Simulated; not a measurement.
# MgSc2S4 (Fd-3m): C_S, q = −2

Wanted: the geometry of C_S at charge −2 in MgSc2S4 (Fd-3m), and the states that it brings. We take a cell of 56 host atoms with 1 S taken out and 1 C put in.

Calculated with an electronic-structure code; plane-wave PAW DFT, PBEsol; relaxation and single points of a defect supercell at fixed charge in a uniform background.

## 1. Set-up

The cell holds 56 atoms: 8 Mg, 16 Sc, 31 S and 1 C. Cell: a = 10.581 Å, b = 10.581 Å, c = 10.581 Å, α = 90.0°, β = 90.0°, γ = 90.0°. It derives from MgSc2S4 (space group Fd-3m). Nearest the centre at fractional (0.383, 0.617, 0.617): C26 at 0.00 Å, Mg6 at 2.44 Å, Sc12 at 2.56 Å, Sc13 at 2.56 Å, Sc18 at 2.56 Å, S55 at 3.50 Å, S41 at 3.50 Å, S40 at 3.50 Å. The cell carries charge −2.

The host's dielectric constants go in as inputs: 6.61 for the electrons alone, 15.67 with the ions, from a response run on this crystal (DFPT, PBEsol) at that run's own cell.

The cell's shortest repeat is 10.6 Å.

## 2. Relaxing the atoms, PBEsol

Each atom starts 0.05 Å or so off its site in a random direction: a symmetric start keeps its symmetry, and would miss off-centre moves and Jahn–Teller distortions. Forces are taken at one point at (¼, ¼, ¼). The cell holds 2 electrons more than the neutral one, with a uniform background that keeps it neutral on the whole.

File qm2.relax/input.yaml:

```yaml
crystal:
  lattice:
    - [10.58071308, 0.0, 0.0]
    - [0.0, 10.58071308, 0.0]
    - [0.0, 0.0, 10.58071308]
  atoms:
    - { symbol: Mg, position: [0.0, 0.0, 0.0] }
    - { symbol: Mg, position: [0.0, 0.5, 0.5] }
    - { symbol: Mg, position: [0.5, 0.0, 0.5] }
    - { symbol: Mg, position: [0.5, 0.5, 0.0] }
    - { symbol: Mg, position: [0.25, 0.25, 0.25] }
    - { symbol: Mg, position: [0.25, 0.75, 0.75] }
    - { symbol: Mg, position: [0.75, 0.25, 0.75] }
    - { symbol: Mg, position: [0.75, 0.75, 0.25] }
    - { symbol: Sc, position: [0.125, 0.125, 0.625] }
    - { symbol: Sc, position: [0.125, 0.625, 0.125] }
    - { symbol: Sc, position: [0.625, 0.125, 0.125] }
    - { symbol: Sc, position: [0.625, 0.625, 0.625] }
    - { symbol: Sc, position: [0.375, 0.375, 0.625] }
    - { symbol: Sc, position: [0.375, 0.875, 0.125] }
    - { symbol: Sc, position: [0.875, 0.375, 0.125] }
    - { symbol: Sc, position: [0.875, 0.875, 0.625] }
    - { symbol: Sc, position: [0.375, 0.125, 0.875] }
    - { symbol: Sc, position: [0.375, 0.625, 0.375] }
    - { symbol: Sc, position: [0.875, 0.125, 0.375] }
    - { symbol: Sc, position: [0.875, 0.625, 0.875] }
    - { symbol: Sc, position: [0.125, 0.375, 0.875] }
    - { symbol: Sc, position: [0.125, 0.875, 0.375] }
    - { symbol: Sc, position: [0.625, 0.375, 0.375] }
    - { symbol: Sc, position: [0.625, 0.875, 0.875] }
    - { symbol: S, position: [0.38308278, 0.11691722, 0.11691722] }
    - { symbol: C, position: [0.38308278, 0.61691722, 0.61691722] }
    - { symbol: S, position: [0.88308278, 0.11691722, 0.61691722] }
    - { symbol: S, position: [0.88308278, 0.61691722, 0.11691722] }
    - { symbol: S, position: [0.36691722, 0.36691722, 0.86691722] }
    - { symbol: S, position: [0.36691722, 0.86691722, 0.36691722] }
    - { symbol: S, position: [0.86691722, 0.36691722, 0.36691722] }
    - { symbol: S, position: [0.86691722, 0.86691722, 0.86691722] }
    - { symbol: S, position: [0.36691722, 0.13308278, 0.63308278] }
    - { symbol: S, position: [0.36691722, 0.63308278, 0.13308278] }
    - { symbol: S, position: [0.86691722, 0.13308278, 0.13308278] }
    - { symbol: S, position: [0.86691722, 0.63308278, 0.63308278] }
    - { symbol: S, position: [0.11691722, 0.11691722, 0.38308278] }
    - { symbol: S, position: [0.11691722, 0.61691722, 0.88308278] }
    - { symbol: S, position: [0.61691722, 0.11691722, 0.88308278] }
    - { symbol: S, position: [0.61691722, 0.61691722, 0.38308278] }
    - { symbol: S, position: [0.38308278, 0.38308278, 0.38308278] }
    - { symbol: S, position: [0.38308278, 0.88308278, 0.88308278] }
    - { symbol: S, position: [0.88308278, 0.38308278, 0.88308278] }
    - { symbol: S, position: [0.88308278, 0.88308278, 0.38308278] }
    - { symbol: S, position: [0.13308278, 0.36691722, 0.63308278] }
    - { symbol: S, position: [0.13308278, 0.86691722, 0.13308278] }
    - { symbol: S, position: [0.63308278, 0.36691722, 0.13308278] }
    - { symbol: S, position: [0.63308278, 0.86691722, 0.63308278] }
    - { symbol: S, position: [0.13308278, 0.13308278, 0.86691722] }
    - { symbol: S, position: [0.13308278, 0.63308278, 0.36691722] }
    - { symbol: S, position: [0.63308278, 0.13308278, 0.36691722] }
    - { symbol: S, position: [0.63308278, 0.63308278, 0.86691722] }
    - { symbol: S, position: [0.11691722, 0.38308278, 0.11691722] }
    - { symbol: S, position: [0.11691722, 0.88308278, 0.61691722] }
    - { symbol: S, position: [0.61691722, 0.38308278, 0.61691722] }
    - { symbol: S, position: [0.61691722, 0.88308278, 0.11691722] }
  host:
    repeats: [1, 1, 1]
    atoms:
      - { symbol: Mg, position: [0.0, 0.0, 0.0] }
      - { symbol: Mg, position: [0.0, 0.5, 0.5] }
      # ... 54 more atoms of the perfect host
total_charge: -2
basis:
  ecutwfc: 420
  xc_grid: 2
hamiltonian:
  xc: pbesol
kpoints:
  mp_grid: { grid: [1, 1, 1], shift: [0.25, 0.25, 0.25] }
scf:
  occupations: { method: fixed }
  max_iter: 60
output:
  forces: true
  charged_corrections:
    epsilon: 6.61
    static_epsilon: 15.67
    defect_position: [0.383083, 0.616917, 0.616917]
relax:
  f_tol: 0.02
  max_steps: 80
  random_displacement: { amplitude: 0.05, seed: 5921 }
checkpoint:
  write: "../qm2.relax.run"
  compress: false
  write_wavefunctions: true
  write_every: 100000
```

Launch:

```bash
$ dft run input.yaml --threads 4 --pin off --max-ram 7536MiB --backend cpu --events-out ev --progress --plain --runs-dir out
```

Numbers of over 12 decimals in the logs are rounded to 6 here.

The log of the run:

```text
[... repeated set-up lines and file paths are left out, and long positions are rounded to six places ...]
Engine: dft, x86_64-unknown-linux-gnu
Pseudopotentials: kind: paw
Pseudopotential: Mg, paw, valence charge 10, recommended cutoff 420 eV (normal), Mg.paw
Pseudopotential: Sc, paw, valence charge 11, recommended cutoff 420 eV (normal), Sc.paw
Pseudopotential: S, paw, valence charge 6, recommended cutoff 420 eV (normal), S.paw
Pseudopotential: C, paw, valence charge 4, recommended cutoff 420 eV (normal), C.paw
Functional definition: PBEsol
  exchange = pbesol_x
  correlation = pbesol_c
Crystal: 56 atoms, lattice volume = 1184.527 Å³
Basis set: ecut = 420 eV, 23031 PW (Γ), exchange–correlation on 144×144×144 points (8 copies of the dense FFT grid, shifted against one another)
Bands: 280, of which v1, the nominal top of the filled ones, is band 224 counted from 1 (223 counted from 0)
Symmetry: 1 space group operations
k-points: 1
Non-local potential: Mg, projectors of the file, l = 0: 3, l = 1: 2, l = 2: 1
Non-local potential: Sc, projectors of the file, l = 0: 3, l = 1: 2, l = 2: 3, l = 3: 1
Non-local potential: S, projectors of the file, l = 0: 2, l = 1: 2, l = 2: 2
Non-local potential: C, projectors of the file, l = 0: 2, l = 1: 2, l = 2: 1
PAW form: soft (Blöchl's): semilocal exchange-correlation on the pseudo side does not see the compensation charge
PAW frozen core: Mg, regenerated for the run's functional, and the local potential with it (the file was generated under x = pbe(κ = 0.804, μ = 0.219515), c = pbe(β = 0.066725))
PAW frozen core: Sc, regenerated for the run's functional, and the local potential with it (the file was generated under x = pbe(κ = 0.804, μ = 0.219515), c = pbe(β = 0.066725))
PAW frozen core: S, regenerated for the run's functional, and the local potential with it (the file was generated under x = pbe(κ = 0.804, μ = 0.219515), c = pbe(β = 0.066725))
PAW frozen core: C, regenerated for the run's functional, and the local potential with it (the file was generated under x = pbe(κ = 0.804, μ = 0.219515), c = pbe(β = 0.066725))
PAW one-centre angular grid: Mg, 110 points (default); XC on 64 Gauss nodes
PAW one-centre angular grid: Sc, 590 points (default); XC on 64 Gauss nodes
PAW one-centre angular grid: S, 110 points (default); XC on 64 Gauss nodes
PAW one-centre angular grid: C, 110 points (default); XC on 64 Gauss nodes
Initial density: superposition of atomic densities (neutral atoms scaled as one to the charged cell's electrons: chi_scale 0, normalization atom), corrected by the library's trained network
Initial wavefunctions: pseudopotential atomic-orbital guess
Functional: x = pbesol(κ = 0.804, μ = 0.123457), c = pbesol(β = 0.046)
SCF iter   1: F=—  HF=-76837.961572 eV  |F-HF|=—  |Δ(HF+E_count)|=         —  Δρ=1.47e-2  dr2=8.78e0  ethr=1.77e-3  ⟨swp⟩=4.0  Hψ=874  notcnv=0  defer=53
preconditioner: auto → Resta (q_TF=auto, 2.320 Å⁻¹)  ε∞=6.0  [insulator: Δε(μ)=1.148 eV  Ē_g=7.698 eV  n_scr=250 (ndim 8)  ℏωp=17.3 eV  f_vac=0.022  ε∞_Penn≈6.0]
SCF iter   2: F=—  HF=-76837.214414 eV  |F-HF|=—  |Δ(HF+E_count)|=   7.47e-1  Δρ=2.26e-2  dr2=2.35e1  ethr=1.77e-3  ⟨swp⟩=3.0  Hψ=408  notcnv=0  defer=53  recentre
SCF iter   3: F=—  HF=-76837.208370 eV  |F-HF|=—  |Δ(HF+E_count)|=   6.04e-3  Δρ=9.33e-3  dr2=4.47e0  ethr=1.77e-3  ⟨swp⟩=2.0  Hψ=402  notcnv=0  defer=50
SCF iter   4: F=—  HF=-76836.692532 eV  |F-HF|=—  |Δ(HF+E_count)|=   5.16e-1  Δρ=3.97e-3  dr2=8.89e-1  ethr=9.98e-4  ⟨swp⟩=2.0  Hψ=305  notcnv=0  defer=53
SCF iter   5: F=—  HF=-76836.733567 eV  |F-HF|=—  |Δ(HF+E_count)|=   4.10e-2  Δρ=1.63e-2  dr2=1.51e1  ethr=1.98e-4  ⟨swp⟩=3.0  Hψ=400  notcnv=0  defer=54  recentre
SCF iter   6: F=—  HF=-76836.566470 eV  |F-HF|=—  |Δ(HF+E_count)|=   1.67e-1  Δρ=1.58e-3  dr2=4.88e-2  ethr=1.98e-4  ⟨swp⟩=3.0  Hψ=332  notcnv=0  defer=54
SCF iter   7: F=—  HF=-76836.569067 eV  |F-HF|=—  |Δ(HF+E_count)|=   2.60e-3  Δρ=1.51e-3  dr2=1.17e-1  ethr=1.09e-5  ⟨swp⟩=2.0  Hψ=433  notcnv=0  defer=54
SCF iter   8: F=—  HF=-76836.563512 eV  |F-HF|=—  |Δ(HF+E_count)|=   5.56e-3  Δρ=9.89e-4  dr2=5.01e-2  ethr=1.09e-5  ⟨swp⟩=2.0  Hψ=235  notcnv=0  defer=54
SCF iter   9: F=—  HF=-76836.560074 eV  |F-HF|=—  |Δ(HF+E_count)|=   3.44e-3  Δρ=3.89e-4  dr2=6.21e-3  ethr=1.09e-5  ⟨swp⟩=3.0  Hψ=237  notcnv=0  defer=54
SCF iter  10: F=—  HF=-76836.560643 eV  |F-HF|=—  |Δ(HF+E_count)|=   5.69e-4  Δρ=2.68e-4  dr2=3.65e-3  ethr=1.39e-6  ⟨swp⟩=1.0  Hψ=280  notcnv=0  defer=54
SCF iter  11: F=—  HF=-76836.560458 eV  |F-HF|=—  |Δ(HF+E_count)|=   1.85e-4  Δρ=1.52e-4  dr2=1.07e-3  ethr=8.16e-7  ⟨swp⟩=2.0  Hψ=233  notcnv=0  defer=54
SCF iter  12: F=—  HF=-76836.560384 eV  |F-HF|=—  |Δ(HF+E_count)|=   7.36e-5  Δρ=8.90e-5  dr2=3.99e-4  ethr=2.40e-7  ⟨swp⟩=2.0  Hψ=233  notcnv=0  defer=54
SCF iter  13: F=—  HF=-76836.560358 eV  |F-HF|=—  |Δ(HF+E_count)|=   2.62e-5  Δρ=2.15e-5  dr2=1.72e-5  ethr=8.91e-8  ⟨swp⟩=2.0  Hψ=327  notcnv=0  defer=54
SCF iter  14: F=-76836.560357 eV  HF=-76836.560358 eV  |F-HF|=9.84e-8  |Δ(HF+E_count)|=   2.63e-7  Δρ=5.58e-6  dr2=7.29e-7  ethr=2.23e-9  ⟨swp⟩=4.0  Hψ=687  notcnv=0
SCF 1 converged in 14 iterations: F = -76836.560357 eV  dr2 = 7.29e-7
  greatest PAW one-centre occupation: 1.000 electrons in one spin orbital (limit 2), on the Mg atom at site 1 (counted from 0), in its partial waves of l = 0
relax step   1: F+E_penalty+E_count = -76836.56035742 eV  Δ(F+E_penalty+E_count) = +0.000e0 eV  max|allowed force component| = 2.721e0 eV/Å  Δτ_max = 0.0000 Å  (14 SCF iters, dr2 threshold 1.00e-5 eV, accepted)
[... the SCF cycles and remarks between the steps are left out from here to the last step ...]
relax step   2: F+E_penalty+E_count = -76838.81073317 eV  Δ(F+E_penalty+E_count) = -2.250e0 eV  max|allowed force component| = 2.023e0 eV/Å  Δτ_max = 0.1937 Å  (7 SCF iters, dr2 threshold 1.00e-4 eV, accepted)
relax step   3: F+E_penalty+E_count = -76839.80980311 eV  Δ(F+E_penalty+E_count) = -9.991e-1 eV  max|allowed force component| = 5.458e-1 eV/Å  Δτ_max = 0.1950 Å  (6 SCF iters, dr2 threshold 1.00e-4 eV, accepted)
relax step   4: F+E_penalty+E_count = -76839.95976760 eV  Δ(F+E_penalty+E_count) = -1.500e-1 eV  max|allowed force component| = 6.019e-1 eV/Å  Δτ_max = 0.1169 Å  (6 SCF iters, dr2 threshold 2.17e-5 eV, accepted)
relax step   5: F+E_penalty+E_count = -76840.03360973 eV  Δ(F+E_penalty+E_count) = -7.384e-2 eV  max|allowed force component| = 1.123e-1 eV/Å  Δτ_max = 0.1040 Å  (5 SCF iters, dr2 threshold 2.64e-5 eV, accepted)
relax step   6: F+E_penalty+E_count = -76840.03697674 eV  Δ(F+E_penalty+E_count) = -3.367e-3 eV  max|allowed force component| = 1.156e-1 eV/Å  Δτ_max = 0.0493 Å  (7 SCF iters, dr2 threshold 7.88e-7 eV, accepted)
relax step   7: F+E_penalty+E_count = -76840.04158080 eV  Δ(F+E_penalty+E_count) = -4.604e-3 eV  max|allowed force component| = 9.444e-3 eV/Å  Δτ_max = 0.0433 Å  (7 SCF iters, dr2 threshold 8.35e-7 eV, accepted)
iter 1 solved again at ethr=3.48e-11 eV; its pass at ethr=3.10e-3 eV (dr2=1.56e-7 eV) is discarded
SCF iter   1: F=—  HF=-76840.042619 eV  |F-HF|=—  |Δ(HF+E_count)|=         —  Δρ=3.19e-6  dr2=1.58e-7  ethr=3.48e-11  ⟨swp⟩=1.0  Hψ=681  notcnv=0  defer=50
SCF iter   2: F=—  HF=-76840.041581 eV  |F-HF|=—  |Δ(HF+E_count)|=   1.04e-3  Δρ=1.41e-6  dr2=3.33e-8  ethr=2.23e-11  ⟨swp⟩=3.0  Hψ=956  notcnv=0
SCF iter   3: F=-76840.041581 eV  HF=-76840.041581 eV  |F-HF|=7.00e-9  |Δ(HF+E_count)|=   7.12e-9  Δρ=8.37e-7  dr2=1.33e-8  ethr=7.44e-12  ⟨swp⟩=2.0  Hψ=738  notcnv=0
SCF 8 converged in 3 iterations: F = -76840.041581 eV  dr2 = 1.33e-8
relax step   8: F+E_penalty+E_count = -76840.04158087 eV  Δ(F+E_penalty+E_count) = -7.360e-8 eV  max|allowed force component| = 9.455e-3 eV/Å  Δτ_max = 0.0000 Å  (3 SCF iters, accepted)
NSCF: frozen V_eff on 1 k-points
the band table was solved once a step of the walk had ended and its energy, with any forces and stress, was formed, with the checks that follow a solve (1171 applications of the Hamiltonian). They found nothing against the state; [...]
SCF converged after 3 iterations
Free energy (F): -76840.041581 eV
Harris-Foulkes:  -76840.041581 eV  (|F-HF|=7.00e-9)
Internal energy: -76840.041581 eV  (E = F + TS)
E sigma→0 (E₀):  -76840.041581 eV
Fermi energy:    6.258650 eV
--- Per-component energies (eV) ---
  E_band       = -5827.229498
  E_kinetic    = 8241.863642
  E_local      = -33590.987080  (includes V_loc(G=0)·N_el)
  E_nonlocal   = 2980.936780
  E_hartree    = 11970.318412
  E_xc         = -4963.533377
  E_vxc        = -5191.774043  (∫ρ·V_xc dr)
  E_paw        = -35354.402575  (= ΣΔE_a)
  E_vpaw       = -2207.906613  (= ΣTr[D̂ρ^β])
  E_aug_tail   = 0.000195  (compensation charges beyond the density's cutoff)
  E_ewald      = -26128.714406
  E_core_change = 4.476828  (= ΣΔE_core)
  E_smearing   = -0.000000  (= −TS)
  E_closure    = -0.000000  (closes the sum)
  E_deformation_potential = -26.818221  (in the stress; not in F)
  Σ components = -76840.041581   (vs F -76840.041581, Δ=0.00e0)
--- Forces (eV/Å), atoms counted from 1 ---
  atom   1  Mg     0.00281102     0.00181996    -0.00279329
  atom   2  Mg     0.00027199    -0.00332240    -0.00099174
  [... 3 atoms left out ...]
  atom   6  Mg    -0.00422043     0.00131897     0.00134370
  [... 5 atoms left out ...]
  atom  12  Sc     0.00145603     0.00241747     0.00627914
  atom  13  Sc    -0.00474213     0.00909834     0.00513389
  [... 4 atoms left out ...]
  atom  18  Sc    -0.00538896     0.00238274    -0.00190410
  [... 7 atoms left out ...]
  atom  26  C      0.00239606    -0.00270279    -0.00467845
  [... 13 atoms left out ...]
  atom  40  S      0.00499126     0.00260483    -0.00574902
  atom  41  S      0.00700094    -0.00349024    -0.00050611
  [... 3 atoms left out ...]
  atom  45  S     -0.00008281    -0.00429723    -0.00416707
  [... 4 atoms left out ...]
  atom  50  S     -0.00327659     0.00317672     0.00477811
  [... 4 atoms left out ...]
  atom  55  S      0.00051299    -0.00413050    -0.00871704
  [... 1 atom left out ...]
  max |Σ_I F_I| component: 5.79e-6 eV/Å
--- Charged-cell corrections in eV (Makov–Payne, q = -2.000 e, ε = 15.670) ---
  F (periodic)     = -76840.041581  (uncorrected; the corrections below are reported, never added to it)
  E_corr1          = +0.492836  (monopole, q²α_M/2εL)
  F Makov-Payne    = -76839.548745  (F + E_corr1; no measured alignment; for a localised charge, not one spread in a band: unchecked)
  no potential alignment in this run, which stands beside a crystal: run the host's input off dft write-host-input, and read the two finished runs by dft place-levels (neither reads a slab, a wire or a sheet, whose cell leaves a vacuum)
--- Band table (eV) ---
  k-point 0: bands = ["-68.7399", "-68.6666", "-68.6653", "-68.6623", [... 272 left out ...] "10.0325", "10.0461", "10.0920", "10.1237"]
--- Relaxed structure (8 steps of the walk, 8 accepted, 0 SCFs on fresh bases) ---
  F+E_penalty+E_count = -76840.04158087 eV   max|allowed force component| = 9.455e-3 eV/Å
  atoms:
    - { symbol: Mg, position: [0.000313, -0.000597, -0.000596] }
    - { symbol: Mg, position: [-0.002714, 0.503450, 0.503393] }
    [... 3 atoms left out ...]
    - { symbol: Mg, position: [0.279745, 0.719877, 0.720158] }
    [... 5 atoms left out ...]
    - { symbol: Sc, position: [0.593786, 0.626172, 0.626219] }
    - { symbol: Sc, position: [0.373364, 0.406247, 0.626403] }
    [... 4 atoms left out ...]
    - { symbol: Sc, position: [0.373348, 0.626377, 0.406493] }
    [... 7 atoms left out ...]
    - { symbol: C, position: [0.396892, 0.602985, 0.603150] }
    [... 13 atoms left out ...]
    - { symbol: S, position: [0.616286, 0.618468, 0.383042] }
    - { symbol: S, position: [0.381477, 0.383334, 0.383315] }
    [... 3 atoms left out ...]
    - { symbol: S, position: [0.128612, 0.366876, 0.634080] }
    [... 4 atoms left out ...]
    - { symbol: S, position: [0.128680, 0.634047, 0.366816] }
    [... 4 atoms left out ...]
    - { symbol: S, position: [0.616361, 0.382978, 0.618639] }
    [... 1 atom left out ...]
```

Run time: 75 s. Hardware: 4 threads of Intel Xeon 6975P-C (Granite Rapids), shared host; peak memory 2.1 GiB; 4.5 min of CPU time.

The steps of the relaxation:

| step | energy less that of the first step (eV) | largest force component (eV/Å) |
| --- | --- | --- |
| 1 | 0.0000 | 2.7206 |
| 2 | -2.2504 | 2.0228 |
| 3 | -3.2494 | 0.5458 |
| 4 | -3.3994 | 0.6019 |
| 5 | -3.4733 | 0.1123 |
| 6 | -3.4766 | 0.1156 |
| 7 | -3.4812 | 0.0094 |
| 8 | -3.4812 | 0.0095 |

The atoms that moved most (Å, from the sites as typed, ahead of the random displacement, the mean shift of all atoms taken out):

| atom | dx | dy | dz | length |
| --- | --- | --- | --- | --- |
| Mg6 | 0.318 | -0.319 | -0.317 | 0.551 |
| Sc18 | -0.014 | 0.014 | 0.332 | 0.333 |
| Sc13 | -0.014 | 0.330 | 0.014 | 0.331 |
| Sc12 | -0.327 | 0.012 | 0.012 | 0.327 |
| C26 | 0.149 | -0.148 | -0.146 | 0.256 |
| S33 | 0.002 | 0.077 | -0.004 | 0.077 |
| S54 | 0.051 | -0.051 | 0.023 | 0.076 |
| S34 | 0.002 | -0.005 | 0.075 | 0.076 |

The largest force component ends at 0.0095 eV/Å, within the tolerance of 0.02 eV/Å. The energy fell by 3.48 eV, counted from the randomly displaced start.

Neighbours of C26 at the end:

| atom | distance (Å) |
| --- | --- |
| Sc18 | 2.110 |
| Sc13 | 2.111 |
| Sc12 | 2.112 |
| Mg6 | 2.144 |
| S55 | 3.292 |
| S41 | 3.292 |
| S40 | 3.292 |
| S52 | 3.793 |
| S48 | 3.794 |
| S45 | 3.795 |
| S29 | 3.797 |
| S50 | 3.797 |
| S30 | 3.799 |

(Part 1 of 2 ends here.)

[Logs are printed without paths, hosts, clocks, repeated set-up lines and the standing remarks that a program may print on its own settings, such as how far it seeks lower states.]

[Hosts, paths, dates, database ids (printed as entryN), source tags and the programs' standing remarks are cut or masked in the printed files.]

[A defect's name tells the site on which it was built; relaxed atoms can leave that site.]

[For some hosts the program warned that the k-mesh of the response run may be too coarse for force constants and the static dielectric constant; such warnings are not shown here.]
